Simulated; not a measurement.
# Magnetic state of MnGe from several starts

A self-consistent run ends on one state, which hangs on the start. Several orders of MnGe are therefore started and their energies compared.

Main program and level: unnamed code; PBE; plane-wave spin-polarised DFT, collinear, default PAW files, self-consistent single point.

Experimental background.

For MnGe, cubic B20 (FeSi type) (earlier experiment), “Magnetic, thermodynamic, and electrical transport properties of the noncentrosymmetric B20 germanides MnGe and CoGe” (2014, arxiv:1407.2968) quotes earlier work: moment (saturation moment per Mn at low temperature and fields above 80 kOe) about 2 μB [literature value quoted as a limit approached at low temperature and fields above 80 kOe].

Report form: the programs' logs are mostly left out.

In doubt: warnings of the run leave room for a lower electronic state (step 3), so energies may not be the lowest and differences between runs may mislead.

## Step 1: The structure

It takes space group P2_13 (No. 198, cubic). The conventional cell has a = 4.725 Å, b = 4.725 Å, c = 4.725 Å, α = 90.00°, β = 90.00°, γ = 90.00°. Nearest to Mn lie 7 Ge at 2.41 to 2.65 Å. Ge has 7 Mn at 2.41 to 2.65 Å nearest. Farther neighbours are not listed.

## Step 2: Order 1, typed as ferro ++++

The density is converged from the given moments; the state reached depends on that start.

All moments start parallel, the simplest order.

Contents of input.yaml:

```yaml
crystal:
  lattice:
    - [4.72500306, 0.0, 0.0]
    - [0.0, 4.72500306, 0.0]
    - [0.0, 0.0, 4.72500306]
  atoms:
    - { symbol: Mn, position: [0.63711182, 0.13711182, 0.36288818], spin: 3.5 }
    - { symbol: Mn, position: [0.13711182, 0.36288818, 0.63711182], spin: 3.5 }
    - { symbol: Mn, position: [0.36288818, 0.63711182, 0.13711182], spin: 3.5 }
    - { symbol: Mn, position: [0.86288818, 0.86288818, 0.86288818], spin: 3.5 }
    - { symbol: Ge, position: [0.34236337, 0.84236337, 0.65763663] }
    - { symbol: Ge, position: [0.84236337, 0.65763663, 0.34236337] }
    - { symbol: Ge, position: [0.65763663, 0.34236337, 0.84236337] }
    - { symbol: Ge, position: [0.15763663, 0.15763663, 0.15763663] }
magnetization:
  spin_polarized: true
kpoints:
  mp_grid: { grid: [8, 8, 8] }
hamiltonian:
  xc: pbe
scf:
  occupations: { method: fermi_dirac, width: 0.05 }
checkpoint:
  write: ground.run
  compress: false
  write_wavefunctions: false
  write_every: 100000
```

The run is started by

```
$ dft run input.yaml --threads 4 --pin off --max-ram 8192MiB --backend cpu --events-out ev --progress --plain --runs-dir out
```

Wall time 2.3 min (4 threads of Arm Neoverse N1, shared host); peak memory 2.3 GiB; 9.1 min of CPU time.

Site moment by atom:

```tsv
atom	site moment (μB)
Mn1	2.05
Mn2	2.05
Mn3	2.05
Mn4	2.05
Ge5	-0.09
Ge6	-0.09
Ge7	-0.09
Ge8	-0.09
```

The run ends ferromagnetic, with moments up to 2.05 μB.

## Step 3: Run 2 (antiferro ++−−)

Now an order with opposed moments, at the same cutoff and smearing.

input.yaml, the sections that differ from step 2:

```yaml
crystal:
  lattice:
    - [4.72500306, 0.0, 0.0]
    - [0.0, 4.72500306, 0.0]
    - [0.0, 0.0, 4.72500306]
  atoms:
    - { symbol: Mn, position: [0.63711182, 0.13711182, 0.36288818], spin: 3.5 }
    - { symbol: Mn, position: [0.13711182, 0.36288818, 0.63711182], spin: 3.5 }
    - { symbol: Mn, position: [0.36288818, 0.63711182, 0.13711182], spin: -3.5 }
    - { symbol: Mn, position: [0.86288818, 0.86288818, 0.86288818], spin: -3.5 }
    - { symbol: Ge, position: [0.34236337, 0.84236337, 0.65763663] }
    - { symbol: Ge, position: [0.84236337, 0.65763663, 0.34236337] }
    - { symbol: Ge, position: [0.65763663, 0.34236337, 0.84236337] }
    - { symbol: Ge, position: [0.15763663, 0.15763663, 0.15763663] }
# magnetization, kpoints, hamiltonian, scf, checkpoint: as in step 2
```

It took 6.2 min on 4 threads; peak memory 2 GiB.

Site moment by atom:

```tsv
atom	site moment (μB)
Mn1	1.70
Mn2	1.70
Mn3	-1.70
Mn4	-1.70
Ge5	0.00
Ge6	0.00
Ge7	0.00
Ge8	0.00
```

The run ends antiferromagnetic, with moments up to 1.70 μB, 47.5 meV an atom above the first run in free energy.

## Step 4: Order 3, typed as antiferro q=(0,0,1/2) +−+−+−+−

Wavevectors q are in fractions of the reciprocal vectors of the first cell as typed.

This order needs a doubled cell of 16 atoms.

Contents of input.yaml:

```yaml
crystal:
  lattice:
    - [4.72500306, 0.0, 0.0]
    - [0.0, 4.72500306, 0.0]
    - [0.0, 0.0, 9.45000612]
  atoms:
    - { symbol: Mn, position: [0.63711182, 0.13711182, 0.18144409], spin: 3.5 }
    - { symbol: Mn, position: [0.63711182, 0.13711182, 0.68144409], spin: -3.5 }
    - { symbol: Mn, position: [0.13711182, 0.36288818, 0.31855591], spin: 3.5 }
    - { symbol: Mn, position: [0.13711182, 0.36288818, 0.81855591], spin: -3.5 }
    - { symbol: Mn, position: [0.36288818, 0.63711182, 0.06855591], spin: 3.5 }
    - { symbol: Mn, position: [0.36288818, 0.63711182, 0.56855591], spin: -3.5 }
    - { symbol: Mn, position: [0.86288818, 0.86288818, 0.43144409], spin: 3.5 }
    - { symbol: Mn, position: [0.86288818, 0.86288818, 0.93144409], spin: -3.5 }
    - { symbol: Ge, position: [0.34236337, 0.84236337, 0.328818315] }
    - { symbol: Ge, position: [0.34236337, 0.84236337, 0.828818315] }
    - { symbol: Ge, position: [0.84236337, 0.65763663, 0.171181685] }
    - { symbol: Ge, position: [0.84236337, 0.65763663, 0.671181685] }
    - { symbol: Ge, position: [0.65763663, 0.34236337, 0.421181685] }
    - { symbol: Ge, position: [0.65763663, 0.34236337, 0.921181685] }
    - { symbol: Ge, position: [0.15763663, 0.15763663, 0.078818315] }
    - { symbol: Ge, position: [0.15763663, 0.15763663, 0.578818315] }
magnetization:
  spin_polarized: true
kpoints:
  mp_grid: { grid: [8, 8, 4] }
hamiltonian:
  xc: pbe
scf:
  occupations: { method: fermi_dirac, width: 0.05 }
checkpoint:
  write: ground.run
  compress: false
  write_wavefunctions: false
  write_every: 100000
```

Run time: 7.7 min. Hardware: 4 threads; peak memory 4.6 GiB.

The run was cut off at the time limit after its SCF loop had closed; no result of it is taken.

## Step 5: Order 4, typed as antiferro q=(0,0,1/2) +−−++−+−

This order needs a doubled cell of 16 atoms.

Changes to input.yaml since step 4:

```diff
@@ -8,4 +8,4 @@
     - { symbol: Mn, position: [0.63711182, 0.13711182, 0.68144409], spin: -3.5 }
-    - { symbol: Mn, position: [0.13711182, 0.36288818, 0.31855591], spin: 3.5 }
-    - { symbol: Mn, position: [0.13711182, 0.36288818, 0.81855591], spin: -3.5 }
+    - { symbol: Mn, position: [0.13711182, 0.36288818, 0.31855591], spin: -3.5 }
+    - { symbol: Mn, position: [0.13711182, 0.36288818, 0.81855591], spin: 3.5 }
     - { symbol: Mn, position: [0.36288818, 0.63711182, 0.06855591], spin: 3.5 }
```

Run time: 7.7 min. Hardware: 4 threads; peak memory 3.4 GiB.

Residual by cycle:

cycle, log10 residual and a bar from the least value:
```
        1        0.9 ##############################
        3        0.2 ##########################
        4       -0.4 ######################
        6       -0.6 #####################
        8       -1.4 ################
        9       -1.1 ##################
       11       -1.2 #################
       12       -0.9 ###################
       14       -0.3 #######################
       16       -2.7 ########
       17       -3.3 #####
       19       -4.1
```

The run was cut off at its time limit.

After 19 cycles the residual stands at 8.6e-5.

## Step 6: Run 5 (antiferro q=(0,0,1/2) +−+−−+−+)

This order needs a doubled cell of 16 atoms.

Changes to input.yaml since step 5:

```diff
@@ -8,8 +8,8 @@
     - { symbol: Mn, position: [0.63711182, 0.13711182, 0.68144409], spin: -3.5 }
-    - { symbol: Mn, position: [0.13711182, 0.36288818, 0.31855591], spin: -3.5 }
-    - { symbol: Mn, position: [0.13711182, 0.36288818, 0.81855591], spin: 3.5 }
-    - { symbol: Mn, position: [0.36288818, 0.63711182, 0.06855591], spin: 3.5 }
-    - { symbol: Mn, position: [0.36288818, 0.63711182, 0.56855591], spin: -3.5 }
-    - { symbol: Mn, position: [0.86288818, 0.86288818, 0.43144409], spin: 3.5 }
-    - { symbol: Mn, position: [0.86288818, 0.86288818, 0.93144409], spin: -3.5 }
+    - { symbol: Mn, position: [0.13711182, 0.36288818, 0.31855591], spin: 3.5 }
+    - { symbol: Mn, position: [0.13711182, 0.36288818, 0.81855591], spin: -3.5 }
+    - { symbol: Mn, position: [0.36288818, 0.63711182, 0.06855591], spin: -3.5 }
+    - { symbol: Mn, position: [0.36288818, 0.63711182, 0.56855591], spin: 3.5 }
+    - { symbol: Mn, position: [0.86288818, 0.86288818, 0.43144409], spin: -3.5 }
+    - { symbol: Mn, position: [0.86288818, 0.86288818, 0.93144409], spin: 3.5 }
     - { symbol: Ge, position: [0.34236337, 0.84236337, 0.328818315] }
```

The job ended after 7.6 min (4 threads; peak memory 3.4 GiB).

Residual by cycle:

cycle, log10 residual and a bar from the least value:
```
        1        0.9 ##############################
        3        0.2 ######################
        4       -0.5 ###############
        6       -0.9 ###########
        8       -1.4 ######
        9       -0.8 ############
       11       -0.5 ###############
       12        0.0 ####################
       14       -0.7 #############
       16       -1.2 ########
       17       -1.9 
       19       -1.6 ###
```

The run was cut off at its time limit.

After 19 cycles the residual stands at 0.024.

The program's message: “Error: SIGTERM received: cancelled by the caller after 19 completed SCF iterations”

## Step 7: The states side by side

Lowest of the starts tried; no proof of the ground state. Ranking, by row:

```tsv
typed order	final state	order kept	energy over the lowest (meV an atom)	energy (meV a magnetic atom)	largest moment (μB)	net moment (μB a cell)	atoms
ferro ++++	ferromagnetic	yes	0	0	2.049	7.836	8
antiferro ++--	antiferromagnetic	yes	47.51	95.02	1.697	-0.001	8
```

## Step 8: What came out

```
lowest state found                : ferromagnetic (typed ferro ++++)
largest site moment in that state : 2.05 μB
net moment a cell in that state   : 7.84 μB
next state                        : antiferromagnetic, 95.0 meV a magnetic atom higher
```

In words: Of the runs that finished, the ferromagnetic state from the start «ferro ++++» lies lowest, with moments up to 2.05 μB, 95 meV a magnetic atom below the next, an antiferromagnetic state. Not in the ranking, since the run did not finish: «antiferro q=(0,0,1/2) +−+−+−+−», «antiferro q=(0,0,1/2) +−−++−+−» and «antiferro q=(0,0,1/2) +−+−−+−+».

To bear in mind: Only free energies at a smearing of 0.05 eV are compared; with states at the Fermi level the differences shift at zero width. Only 2 distinct collinear end states were compared; further patterns, canted and longer-period orders are not in the ranking. Computed site moments are spin alone, and a bulk measurement is set against the net moment of the parallel state; measured ones hold the orbital part as well. The cell is a computed entry of a database, at its computed volume; whether it is the phase that this substance takes at low temperature was not checked, so the results belong to this structure alone.

Calculation against experiment:

| quantity | measured | PBE |
| --- | --- | --- |
| moment (net of the parallel state, a Mn) (μB) | 2 | 1.96 (-2.0 %) |

Measured values from arxiv:1407.2968 (2014).

**Verdict.** The moment is off by -2.0 %. No cell relaxation is part of this session.

[Logs and program files are shortened in this print: banners, set-up blocks, solver, clock and traceback lines can be left out without a mark of their own.]

[Logs are printed without paths, hosts, clocks, repeated set-up lines and the standing remarks that a program may print on its own settings, such as how far it seeks lower states.]

[Hosts, paths, dates, database ids (printed as entryN), source tags and the programs' standing remarks are cut or masked in the printed files.]

[Where a cell is said to come from a database of computed structures, the database is the Materials Project.]
